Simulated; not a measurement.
**Charge state 0 of Ca_Si (site 2) in CaMg3Si4O12 (C2)**

Wanted: the geometry of Ca_Si (site 2) at charge 0 in CaMg3Si4O12 (C2), and the states that it brings. We take a cell of 80 host atoms with 1 Si taken out and 1 Ca put in.

Main program and level: unnamed code; plane-wave PAW DFT, PBEsol; relaxation and single points of a defect supercell.

## (1) The starting structure

The cell holds 80 atoms: 5 Ca, 12 Mg, 15 Si and 48 O. Cell: a = 10.321 Å, b = 9.607 Å, c = 13.176 Å, α = 51.0°, β = 61.9°, γ = 82.7°. It derives from CaMg3Si4O12 (space group C2). Nearest the centre at fractional (0.444, 0.060, 0.647): Ca22 at 0.00 Å, O56 at 1.61 Å, O38 at 1.62 Å, O74 at 1.67 Å, O71 at 1.68 Å, Si26 at 3.08 Å, Si27 at 3.12 Å, Mg14 at 3.13 Å.

Known beforehand: the electronic dielectric constant, principal values (2.94, 2.96, 3.04), and the static one, principal values (7.02, 8.02, 8.51), from a response run on this crystal (DFPT, PBEsol) at that run's own cell.

The cell's shortest repeat is 9.6 Å.

Spin is on, and the cell's moment is fixed at 2 μB.

## (2) Geometry, PBEsol

Each atom starts 0.05 Å or so off its site in a random direction. Forces are taken at one point at (¼, ¼, ¼). The moment is locked at 2 μB to get this spin state; other moments, where tried, are runs of their own.

The input, q0_M2.relax/input.yaml:

```yaml
crystal:
  lattice:
    - [-1.56522574, 8.88673613, 5.01060885]
    - [8.16220748, 0.0, 5.06687067]
    - [9.72743322, 8.88673613, 0.05626182]
  atoms:
    - { symbol: Ca, position: [0.40057932, 0.09942068, 0.40057932] }
    - { symbol: Ca, position: [0.40057932, 0.09942068, 0.90057932] }
    - { symbol: Ca, position: [0.90057932, 0.59942068, 0.40057932] }
    - { symbol: Ca, position: [0.90057932, 0.59942068, 0.90057932] }
    - { symbol: Mg, position: [0.20434025, 0.29565975, 0.20434025] }
    - { symbol: Mg, position: [0.20434025, 0.29565975, 0.70434025] }
    - { symbol: Mg, position: [0.70434025, 0.79565975, 0.20434025] }
    - { symbol: Mg, position: [0.70434025, 0.79565975, 0.70434025] }
    - { symbol: Mg, position: [0.04814516, 0.95185484, 0.04814516] }
    - { symbol: Mg, position: [0.04814516, 0.95185484, 0.54814516] }
    - { symbol: Mg, position: [0.54814516, 0.45185484, 0.04814516] }
    - { symbol: Mg, position: [0.54814516, 0.45185484, 0.54814516] }
    - { symbol: Mg, position: [0.37229638, 0.62770362, 0.37229638] }
    - { symbol: Mg, position: [0.37229638, 0.62770362, 0.87229638] }
    - { symbol: Mg, position: [0.87229638, 0.12770362, 0.37229638] }
    - { symbol: Mg, position: [0.87229638, 0.12770362, 0.87229638] }
    - { symbol: Si, position: [0.14703778, 0.34875196, 0.44414835] }
    - { symbol: Si, position: [0.14703778, 0.34875196, 0.94414835] }
    - { symbol: Si, position: [0.64703778, 0.84875196, 0.44414835] }
    - { symbol: Si, position: [0.64703778, 0.84875196, 0.94414835] }
    - { symbol: Si, position: [0.44414835, 0.06006191, 0.14703778] }
    - { symbol: Si, position: [0.44414835, 0.06006191, 0.64703778] }
    - { symbol: Si, position: [0.94414835, 0.56006191, 0.14703778] }
    - { symbol: Si, position: [0.94414835, 0.56006191, 0.64703778] }
    - { symbol: Si, position: [0.10340743, 0.90791398, 0.30247224] }
    - { symbol: Si, position: [0.10340743, 0.90791398, 0.80247224] }
    - { symbol: Si, position: [0.60340743, 0.40791398, 0.30247224] }
    - { symbol: Si, position: [0.60340743, 0.40791398, 0.80247224] }
    - { symbol: Si, position: [0.30247224, 0.68620635, 0.10340743] }
    - { symbol: Si, position: [0.30247224, 0.68620635, 0.60340743] }
    - { symbol: Si, position: [0.80247224, 0.18620635, 0.10340743] }
    - { symbol: Si, position: [0.80247224, 0.18620635, 0.60340743] }
    - { symbol: O, position: [0.18391684, 0.2127018, 0.4063647] }
    - { symbol: O, position: [0.18391684, 0.2127018, 0.9063647] }
    - { symbol: O, position: [0.68391684, 0.7127018, 0.4063647] }
    - { symbol: O, position: [0.68391684, 0.7127018, 0.9063647] }
    - { symbol: O, position: [0.4063647, 0.19701666, 0.18391684] }
    - { symbol: O, position: [0.4063647, 0.19701666, 0.68391684] }
    - { symbol: O, position: [0.9063647, 0.69701666, 0.18391684] }
    - { symbol: O, position: [0.9063647, 0.69701666, 0.68391684] }
    - { symbol: O, position: [0.06554872, 0.04019463, 0.3446763] }
    - { symbol: O, position: [0.06554872, 0.04019463, 0.8446763] }
    - { symbol: O, position: [0.56554872, 0.54019463, 0.3446763] }
    - { symbol: O, position: [0.56554872, 0.54019463, 0.8446763] }
    - { symbol: O, position: [0.3446763, 0.54958035, 0.06554872] }
    - { symbol: O, position: [0.3446763, 0.54958035, 0.56554872] }
    - { symbol: O, position: [0.8446763, 0.04958035, 0.06554872] }
    - { symbol: O, position: [0.8446763, 0.04958035, 0.56554872] }
    - { symbol: O, position: [0.23958827, 0.37304052, 0.00408905] }
    - { symbol: O, position: [0.23958827, 0.37304052, 0.50408905] }
    - { symbol: O, position: [0.73958827, 0.87304052, 0.00408905] }
    - { symbol: O, position: [0.73958827, 0.87304052, 0.50408905] }
    - { symbol: O, position: [0.00408905, 0.38328216, 0.23958827] }
    - { symbol: O, position: [0.00408905, 0.38328216, 0.73958827] }
    - { symbol: O, position: [0.50408905, 0.88328216, 0.23958827] }
    - { symbol: O, position: [0.50408905, 0.88328216, 0.73958827] }
    - { symbol: O, position: [0.01344268, 0.90595329, 0.23249688] }
    - { symbol: O, position: [0.01344268, 0.90595329, 0.73249688] }
    - { symbol: O, position: [0.51344268, 0.40595329, 0.23249688] }
    - { symbol: O, position: [0.51344268, 0.40595329, 0.73249688] }
    - { symbol: O, position: [0.23249688, 0.84810715, 0.01344268] }
    - { symbol: O, position: [0.23249688, 0.84810715, 0.51344268] }
    - { symbol: O, position: [0.73249688, 0.34810715, 0.01344268] }
    - { symbol: O, position: [0.73249688, 0.34810715, 0.51344268] }
    - { symbol: O, position: [0.45978569, 0.79368823, 0.05974129] }
    - { symbol: O, position: [0.45978569, 0.79368823, 0.55974129] }
    - { symbol: O, position: [0.95978569, 0.29368823, 0.05974129] }
    - { symbol: O, position: [0.95978569, 0.29368823, 0.55974129] }
    - { symbol: O, position: [0.05974129, 0.68678478, 0.45978569] }
    - { symbol: O, position: [0.05974129, 0.68678478, 0.95978569] }
    - { symbol: O, position: [0.55974129, 0.18678478, 0.45978569] }
    - { symbol: O, position: [0.55974129, 0.18678478, 0.95978569] }
    - { symbol: O, position: [0.28693546, 0.96796815, 0.1809872] }
    - { symbol: O, position: [0.28693546, 0.96796815, 0.6809872] }
    - { symbol: O, position: [0.78693546, 0.46796815, 0.1809872] }
    - { symbol: O, position: [0.78693546, 0.46796815, 0.6809872] }
    - { symbol: O, position: [0.1809872, 0.56410919, 0.28693546] }
    - { symbol: O, position: [0.1809872, 0.56410919, 0.78693546] }
    - { symbol: O, position: [0.6809872, 0.06410919, 0.28693546] }
    - { symbol: O, position: [0.6809872, 0.06410919, 0.78693546] }
  supercell: [1, 1, 1]
  defects: [{ substitution: { at: 21, symbol: Ca } }]
basis:
  ecutwfc: 420
  xc_grid: 2
hamiltonian:
  xc: pbesol
kpoints:
  mp_grid: { grid: [1, 1, 1], shift: [0.25, 0.25, 0.25] }
magnetization:
  spin_polarized: true
  initial_magnetization: 2
  spin_locking: { lock_magnetization: hard }
scf:
  occupations: { method: fixed }
  max_iter: 100
output:
  forces: true
  charged_corrections:
    epsilon: [[2.95, 0.0, 0.03], [0.0, 2.96, 0.0], [0.03, 0.0, 3.03]]
    static_epsilon: [[8.32, 0.0, -0.49], [0.0, 8.02, 0.0], [-0.49, 0.0, 7.21]]
relax:
  f_tol: 0.02
  max_steps: 80
  random_displacement: { amplitude: 0.05, seed: 3651 }
checkpoint:
  write: "../q0_M2.relax.run"
  compress: false
  write_wavefunctions: true
  write_every: 100000
```

The run is started by

```sh
dft run input.yaml --threads 4 --pin off --max-ram 7536MiB --backend cpu --events-out ev --progress --plain --runs-dir out
```

Numbers of over 12 decimals in the logs are rounded to 6 here.

The log of the run:

```text
[... repeated set-up lines and file paths are left out, and long positions are rounded to six places ...]
Engine: dft, x86_64-unknown-linux-gnu
Pseudopotentials: kind: paw
Pseudopotential: Ca, paw, valence charge 10, recommended cutoff 420 eV (normal), Ca.paw
Pseudopotential: Mg, paw, valence charge 10, recommended cutoff 420 eV (normal), Mg.paw
Pseudopotential: Si, paw, valence charge 4, recommended cutoff 420 eV (normal), Si.paw
Pseudopotential: O, paw, valence charge 6, recommended cutoff 420 eV (normal), O.paw
Functional definition: PBEsol
  exchange = pbesol_x
  correlation = pbesol_c
Crystal: 80 atoms, lattice volume = 867.851 Å³
Basis set: ecut = 420 eV, 16945 PW (Γ), exchange–correlation on 144×144×180 points (8 copies of the dense FFT grid, shifted against one another)
Bands: 340, of which v1, the nominal top of the filled ones, is band 259 counted from 1 (258 counted from 0)
Symmetry: 1 space group operations
k-points: 1
Non-local potential: Ca, projectors of the file, l = 0: 3, l = 1: 2, l = 2: 2
Non-local potential: Mg, projectors of the file, l = 0: 3, l = 1: 2, l = 2: 1
Non-local potential: Si, projectors of the file, l = 0: 2, l = 1: 2, l = 2: 2
Non-local potential: O, projectors of the file, l = 0: 2, l = 1: 2, l = 2: 1
PAW form: soft (Blöchl's): semilocal exchange-correlation on the pseudo side does not see the compensation charge
PAW frozen core: Ca, regenerated for the run's functional, and the local potential with it (the file was generated under x = pbe(κ = 0.804, μ = 0.219515), c = pbe(β = 0.066725))
PAW frozen core: Mg, regenerated for the run's functional, and the local potential with it (the file was generated under x = pbe(κ = 0.804, μ = 0.219515), c = pbe(β = 0.066725))
PAW frozen core: Si, regenerated for the run's functional, and the local potential with it (the file was generated under x = pbe(κ = 0.804, μ = 0.219515), c = pbe(β = 0.066725))
PAW frozen core: O, regenerated for the run's functional, and the local potential with it (the file was generated under x = pbe(κ = 0.804, μ = 0.219515), c = pbe(β = 0.066725))
PAW one-centre angular grid: Ca, 110 points (default); XC on 64 Gauss nodes
PAW one-centre angular grid: Mg, 110 points (default); XC on 64 Gauss nodes
PAW one-centre angular grid: Si, 110 points (default); XC on 64 Gauss nodes
PAW one-centre angular grid: O, 110 points (default); XC on 64 Gauss nodes
Initial density: superposition of atomic densities (chi_scale 0.1, normalization cell, long waves kept (reshape's long-wave potential 0.35 eV rms))
Starting moments: Σ|m| = 2 μB on 80 of 80 sites
Initial wavefunctions: pseudopotential atomic-orbital guess
Functional: x = pbesol(κ = 0.804, μ = 0.123457), c = pbesol(β = 0.046)
SCF iter   1: F=—  HF=-68295.745171 eV  |F-HF|=—  |Δ(HF+E_count)|=         —  Δρ=5.41e-2 (↑4.98e-2 ↓5.41e-2)  dr2=1.64e2  dr2_m=5.95e-1  M=2.000 μB ∫|m|=2.063 μB  β_m=0.30  ethr=3.10e-3  ⟨swp⟩=8.0  Hψ=2514  notcnv=0  defer=154
preconditioner: auto → Resta (q_TF=auto, 2.503 Å⁻¹)  ε∞=3.3  [insulator: Δε(μ)=0.123 eV  Ē_g=16.770 eV  n_scr=224 (ndim 8)  ℏωp=25.4 eV  f_vac=0.000  ε∞_Penn≈3.3]
spin=Collinear: Resta preconditioning applied to the charge; magnetization (m = ρ↑ − ρ↓) channel mixes plain (no charge-response kernel on spin).
SCF iter   2: F=—  HF=-68262.869134 eV  |F-HF|=—  |Δ(HF+E_count)|=    3.29e1  Δρ=3.61e-2 (↑3.10e-2 ↓3.61e-2)  dr2=6.49e1  dr2_m=6.26e-1  M=2.000 μB ∫|m|=2.144 μB  β_m=0.48  ethr=3.10e-3  ⟨swp⟩=3.0  Hψ=1132  notcnv=0  defer=158
SCF iter   3: F=—  HF=-68252.884582 eV  |F-HF|=—  |Δ(HF+E_count)|=    9.98e0  Δρ=3.60e-2 (↑1.84e-2 ↓3.60e-2)  dr2=2.29e1  dr2_m=1.46e0  M=2.000 μB ∫|m|=2.296 μB  β_m=0.44  ethr=3.10e-3  ⟨swp⟩=4.5  Hψ=1224  notcnv=0  defer=158
SCF iter   4: F=—  HF=-68248.543939 eV  |F-HF|=—  |Δ(HF+E_count)|=    4.34e0  Δρ=1.80e-2 (↑9.80e-3 ↓1.80e-2)  dr2=5.14e0  dr2_m=6.48e-1  M=2.000 μB ∫|m|=2.240 μB  β_m=0.65  ethr=3.10e-3  ⟨swp⟩=3.5  Hψ=1055  notcnv=0  defer=158
SCF iter   5: F=—  HF=-68248.133410 eV  |F-HF|=—  |Δ(HF+E_count)|=   4.11e-1  Δρ=1.57e-2 (↑5.36e-3 ↓1.57e-2)  dr2=4.24e0  dr2_m=3.35e-1  M=2.000 μB ∫|m|=2.164 μB  β_m=0.58  ethr=9.93e-4  ⟨swp⟩=3.5  Hψ=1123  notcnv=0  defer=158
SCF iter   6: F=—  HF=-68247.783072 eV  |F-HF|=—  |Δ(HF+E_count)|=   3.50e-1  Δρ=1.64e-2 (↑3.09e-3 ↓1.64e-2)  dr2=3.39e0  dr2_m=4.45e-1  M=2.000 μB ∫|m|=2.127 μB  β_m=0.48  ethr=8.18e-4  ⟨swp⟩=3.0  Hψ=1116  notcnv=0  defer=158
SCF iter   7: F=—  HF=-68247.711587 eV  |F-HF|=—  |Δ(HF+E_count)|=   7.15e-2  Δρ=9.99e-3 (↑2.36e-3 ↓9.99e-3)  dr2=1.25e0  dr2_m=1.55e-1  M=2.000 μB ∫|m|=2.113 μB  β_m=0.38  ethr=6.55e-4  ⟨swp⟩=2.0  Hψ=619  notcnv=0  defer=158
SCF iter   8: F=—  HF=-68247.613174 eV  |F-HF|=—  |Δ(HF+E_count)|=   9.84e-2  Δρ=5.39e-3 (↑1.10e-3 ↓5.39e-3)  dr2=3.13e-1  dr2_m=5.77e-2  M=2.000 μB ∫|m|=2.103 μB  β_m=0.43  ethr=2.41e-4  ⟨swp⟩=3.0  Hψ=681  notcnv=0  defer=158
SCF iter   9: F=—  HF=-68247.593003 eV  |F-HF|=—  |Δ(HF+E_count)|=   2.02e-2  Δρ=3.96e-3 (↑8.54e-4 ↓3.96e-3)  dr2=1.73e-1  dr2_m=3.04e-2  M=2.000 μB ∫|m|=2.087 μB  β_m=0.44  ethr=6.03e-5  ⟨swp⟩=3.0  Hψ=884  notcnv=0  defer=158
SCF iter  10: F=—  HF=-68247.583157 eV  |F-HF|=—  |Δ(HF+E_count)|=   9.85e-3  Δρ=2.43e-3 (↑3.78e-4 ↓2.43e-3)  dr2=5.82e-2  dr2_m=1.20e-2  M=2.000 μB ∫|m|=2.076 μB  β_m=0.61  ethr=3.34e-5  ⟨swp⟩=2.5  Hψ=759  notcnv=0  defer=158
SCF iter  11: F=—  HF=-68247.582615 eV  |F-HF|=—  |Δ(HF+E_count)|=   5.42e-4  Δρ=3.04e-3 (↑2.35e-4 ↓3.04e-3)  dr2=7.93e-2  dr2_m=1.82e-2  M=2.000 μB ∫|m|=2.066 μB  β_m=0.80  ethr=1.12e-5  ⟨swp⟩=3.0  Hψ=886  notcnv=0  defer=158
SCF iter  12: F=—  HF=-68247.585514 eV  |F-HF|=—  |Δ(HF+E_count)|=   2.90e-3  Δρ=1.50e-3 (↑7.27e-4 ↓1.50e-3)  dr2=2.51e-2  dr2_m=4.21e-3  M=2.000 μB ∫|m|=2.067 μB  β_m=0.62  ethr=1.12e-5  ⟨swp⟩=3.0  Hψ=947  notcnv=0  defer=158
SCF iter  13: F=—  HF=-68247.584205 eV  |F-HF|=—  |Δ(HF+E_count)|=   1.31e-3  Δρ=2.47e-3 (↑2.63e-4 ↓2.47e-3)  dr2=5.10e-2  dr2_m=1.27e-2  M=2.000 μB ∫|m|=2.068 μB  β_m=0.51  ethr=4.85e-6  ⟨swp⟩=2.0  Hψ=832  notcnv=0  defer=158
SCF iter  14: F=—  HF=-68247.582852 eV  |F-HF|=—  |Δ(HF+E_count)|=   1.35e-3  Δρ=1.85e-3 (↑7.89e-5 ↓1.85e-3)  dr2=3.07e-2  dr2_m=6.87e-3  M=2.000 μB ∫|m|=2.067 μB  β_m=0.73  ethr=4.85e-6  ⟨swp⟩=2.0  Hψ=820  notcnv=0  defer=158
SCF iter  15: F=—  HF=-68247.581655 eV  |F-HF|=—  |Δ(HF+E_count)|=   1.20e-3  Δρ=3.83e-4 (↑3.09e-5 ↓3.83e-4)  dr2=1.46e-3  dr2_m=3.00e-4  M=2.000 μB ∫|m|=2.065 μB  β_m=0.81  ethr=4.85e-6  ⟨swp⟩=2.0  Hψ=675  notcnv=0  defer=158
[...]
relax step  14: F+E_penalty+E_count = -68260.88517300 eV  Δ(F+E_penalty+E_count) = -9.476e-4 eV  max|allowed force component| = 2.635e-2 eV/Å  Δτ_max = 0.0154 Å  (9 SCF iters, accepted)
relax step  15: F+E_penalty+E_count = -68260.88590565 eV  Δ(F+E_penalty+E_count) = -7.327e-4 eV  max|allowed force component| = 2.880e-2 eV/Å  Δτ_max = 0.0139 Å  (10 SCF iters, accepted)
relax step  16: F+E_penalty+E_count = -68260.88696896 eV  Δ(F+E_penalty+E_count) = -1.063e-3 eV  max|allowed force component| = 2.707e-2 eV/Å  Δτ_max = 0.0234 Å  (10 SCF iters, dr2 threshold 6.03e-7 eV, accepted)
relax step  17: F+E_penalty+E_count = -68260.88802941 eV  Δ(F+E_penalty+E_count) = -1.060e-3 eV  max|allowed force component| = 3.831e-2 eV/Å  Δτ_max = 0.0275 Å  (10 SCF iters, dr2 threshold 6.47e-7 eV, accepted)
relax step  18: F+E_penalty+E_count = -68260.88913290 eV  Δ(F+E_penalty+E_count) = -1.103e-3 eV  max|allowed force component| = 4.999e-2 eV/Å  Δτ_max = 0.0452 Å  (11 SCF iters, dr2 threshold 1.30e-6 eV, accepted)
relax step  19: F+E_penalty+E_count = -68260.89066755 eV  Δ(F+E_penalty+E_count) = -1.535e-3 eV  max|allowed force component| = 4.947e-2 eV/Å  Δτ_max = 0.0127 Å  (9 SCF iters, dr2 threshold 2.50e-6 eV, accepted)
relax step  20: F+E_penalty+E_count = -68260.89160894 eV  Δ(F+E_penalty+E_count) = -9.414e-4 eV  max|allowed force component| = 6.511e-2 eV/Å  Δτ_max = 0.0338 Å  (10 SCF iters, dr2 threshold 2.40e-6 eV, accepted)
relax step  21: F+E_penalty+E_count = -68260.89209807 eV  Δ(F+E_penalty+E_count) = -4.891e-4 eV  max|allowed force component| = 5.873e-2 eV/Å  Δτ_max = 0.0291 Å  (9 SCF iters, dr2 threshold 4.15e-6 eV, accepted)
relax step  22: F+E_penalty+E_count = -68260.88491833 eV  Δ(F+E_penalty+E_count) = +7.180e-3 eV  max|allowed force component| = 1.147e-1 eV/Å  Δτ_max = 0.0660 Å  (10 SCF iters, dr2 threshold 2.81e-6 eV, rejected (line search))
relax step  23: F+E_penalty+E_count = -68260.89342824 eV  Δ(F+E_penalty+E_count) = -1.330e-3 eV  max|allowed force component| = 5.417e-2 eV/Å  Δτ_max = 0.0261 Å  (13 SCF iters, accepted)
relax step  24: F+E_penalty+E_count = -68260.89396280 eV  Δ(F+E_penalty+E_count) = -5.346e-4 eV  max|allowed force component| = 1.436e-2 eV/Å  Δτ_max = 0.0050 Å  (7 SCF iters, dr2 threshold 2.39e-6 eV, accepted)
iter 1 solved again at ethr=1.31e-10 eV; its pass at ethr=3.10e-3 eV (dr2=6.76e-7 eV) is discarded
SCF iter   1: F=—  HF=-68260.893963 eV  |F-HF|=—  |Δ(HF+E_count)|=         —  Δρ=6.86e-6 (↑2.53e-6 ↓6.86e-6)  dr2=6.76e-7  dr2_m=7.21e-8  M=2.000 μB ∫|m|=2.153 μB  β_m=0.30  ethr=1.31e-10  ⟨swp⟩=1.0  Hψ=1530  notcnv=0  defer=150
SCF iter   2: F=—  HF=-68260.893963 eV  |F-HF|=—  |Δ(HF+E_count)|=   3.12e-8  Δρ=3.87e-6 (↑1.54e-6 ↓3.87e-6)  dr2=1.51e-7  dr2_m=2.95e-8  M=2.000 μB ∫|m|=2.153 μB  β_m=0.29  ethr=1.31e-10  ⟨swp⟩=2.5  Hψ=973  notcnv=0  defer=150
iter 3 did not close the SCF: its close was put off for a magnetic moment that had not settled (scf_convergence_deferred on its scf_iter line)
SCF iter   3: F=-68260.893963 eV  HF=-68260.893963 eV  |F-HF|=1.61e-8  |Δ(HF+E_count)|=   2.55e-9  Δρ=2.65e-6 (↑1.22e-6 ↓2.65e-6)  dr2=5.43e-8  dr2_m=1.63e-8  M=2.000 μB ∫|m|=2.153 μB  β_m=0.64  ethr=1.93e-11  ⟨swp⟩=3.0  Hψ=1586  notcnv=0
SCF iter   4: F=-68260.893963 eV  HF=-68260.893963 eV  |F-HF|=2.34e-8  |Δ(HF+E_count)|=   3.01e-8  Δρ=1.32e-6 (↑5.84e-7 ↓1.32e-6)  dr2=2.84e-8  dr2_m=2.07e-9  M=2.000 μB ∫|m|=2.153 μB  ethr=1.05e-11  ⟨swp⟩=2.0  Hψ=1716  notcnv=0
SCF 25 converged in 4 iterations: F = -68260.893963 eV  dr2 = 2.84e-8
relax step  25: F+E_penalty+E_count = -68260.89396324 eV  Δ(F+E_penalty+E_count) = -4.419e-7 eV  max|allowed force component| = 1.436e-2 eV/Å  Δτ_max = 0.0000 Å  (4 SCF iters, accepted)
NSCF: frozen V_eff on 1 k-points
the band table was solved once a step of the walk had ended and its energy, with any forces and stress, was formed, with the checks that follow a solve (3063 applications of the Hamiltonian). They found nothing against the state; [...]
SCF converged after 4 iterations
Magnetization: 2.0000 μB (260.0000 up, 258.0000 down)
Absolute magnetization: 2.1556 μB (∫|ρ↑−ρ↓|, with the PAW one-centre terms)
Spin contamination: 0.0052 ħ² per cell (⟨S²⟩ above its minimum at these occupations)
Per-site moments (μB) at R_I (Å): [(0.000321638, 0.941369), (-0.00172665, 0.924609), (0.000178596, 0.945065), [... 77 left out ...]
Free energy (F): -68260.893963 eV
Harris-Foulkes:  -68260.893963 eV  (|F-HF|=2.34e-8)
Internal energy: -68260.893963 eV  (E = F + TS)
E sigma→0 (E₀):  -68260.893963 eV
Fermi energy:    5.914975 (↑ 5.843688, ↓ 5.914975) eV
--- Per-component energies (eV) ---
  E_band       = -4853.998050
  E_kinetic    = 11528.665093
  E_local      = -40229.429932  (includes V_loc(G=0)·N_el)
  E_nonlocal   = 4158.813886
  E_hartree    = 14340.661018
  E_xc         = -5402.076873
  E_vxc        = -6570.165101  (∫ρ·V_xc dr)
  E_paw        = -22382.496225  (= ΣΔE_a)
  E_vpaw       = -2423.325164  (= ΣTr[D̂ρ^β])
  E_aug_tail   = 0.120801  (compensation charges beyond the density's cutoff)
  E_ewald      = -30278.619278
  E_core_change = 3.467548  (= ΣΔE_core)
  E_smearing   = -0.000000  (= −TS)
  E_closure    = -0.000000  (closes the sum)
  Σ components = -68260.893963   (vs F -68260.893963, Δ=0.00e0)
--- Forces (eV/Å), atoms counted from 1 ---
  atom   1  Ca    -0.00143855     0.00795385    -0.00250739
  atom   2  Ca     0.00039225    -0.00144625    -0.00199003
  [... 9 atoms left out ...]
  atom  12  Mg     0.00025014    -0.00412714     0.00336786
  [... 1 atom left out ...]
  atom  14  Mg    -0.00160331    -0.00273725    -0.00884093
  [... 7 atoms left out ...]
  atom  22  Ca     0.00305375    -0.00385787     0.00743190
  [... 3 atoms left out ...]
  atom  26  Si    -0.00068973     0.00341990    -0.00435585
  atom  27  Si     0.00491580     0.01058714    -0.00333380
  [... 10 atoms left out ...]
  atom  38  O     -0.00369625     0.00144284    -0.00163538
  [... 17 atoms left out ...]
  atom  56  O      0.00624740    -0.00456827     0.00612863
  [... 7 atoms left out ...]
  atom  64  O      0.00188176     0.00297855    -0.00149684
  [... 6 atoms left out ...]
  atom  71  O      0.00248149    -0.00408024     0.00530671
  [... 2 atoms left out ...]
  atom  74  O      0.00105239    -0.00332690     0.00355809
  [... 6 atoms left out ...]
  max |Σ_I F_I| component: 6.07e-5 eV/Å
--- Band table (eV) ---
  k-point 0 ↑: bands = ["-66.7777", "-66.7336", "-66.5885", "-66.2730", [... 332 left out ...] "16.8664", "16.9230", "16.9954", "17.0387"]
  k-point 0 ↓: bands = ["-66.7777", "-66.7336", "-66.5904", "-66.2731", [... 332 left out ...] "16.8813", "16.9423", "17.0095", "17.0539"]
--- Relaxed structure (25 steps of the walk, 23 accepted, 0 SCFs on fresh bases) ---
  F+E_penalty+E_count = -68260.89396324 eV   max|allowed force component| = 1.436e-2 eV/Å
  atoms:
    - { symbol: Ca, position: [0.398274, 0.100677, 0.408915] }
    - { symbol: Ca, position: [0.386026, 0.096937, 0.921146] }
    [... 9 atoms left out ...]
    - { symbol: Mg, position: [0.544164, 0.466199, 0.552955] }
    [... 1 atom left out ...]
    - { symbol: Mg, position: [0.351412, 0.611739, 0.887963] }
    [... 7 atoms left out ...]
    - { symbol: Ca, position: [0.510009, 0.108757, 0.616858] }
    [... 3 atoms left out ...]
    - { symbol: Si, position: [0.124402, 0.916244, 0.787072] }
    - { symbol: Si, position: [0.637853, 0.425968, 0.271171] }
    [... 10 atoms left out ...]
    - { symbol: O, position: [0.384500, 0.230057, 0.704948] }
    [... 17 atoms left out ...]
    - { symbol: O, position: [0.496453, 0.831029, 0.783087] }
    [... 7 atoms left out ...]
    - { symbol: O, position: [0.718894, 0.338581, 0.527933] }
    [... 6 atoms left out ...]
    - { symbol: O, position: [0.658694, 0.222967, 0.387454] }
    [... 2 atoms left out ...]
    - { symbol: O, position: [0.301876, 0.983003, 0.660325] }
    [... 6 atoms left out ...]
```

The job ended after 13 min (4 threads of Intel Xeon Platinum 8175M at 2.50GHz (Skylake/Cascade Lake), shared host; peak memory 3.4 GiB).

(Continued in part 2 of 2.)

[Logs are printed without paths, hosts, clocks, repeated set-up lines and the standing remarks that a program may print on its own settings, such as how far it seeks lower states.]

[Hosts, paths, dates, database ids (printed as entryN), source tags and the programs' standing remarks are cut or masked in the printed files.]

[A defect's name tells the site on which it was built; relaxed atoms can leave that site.]

[For some hosts the program warned that the k-mesh of the response run may be too coarse for force constants and the static dielectric constant; such warnings are not shown here.]
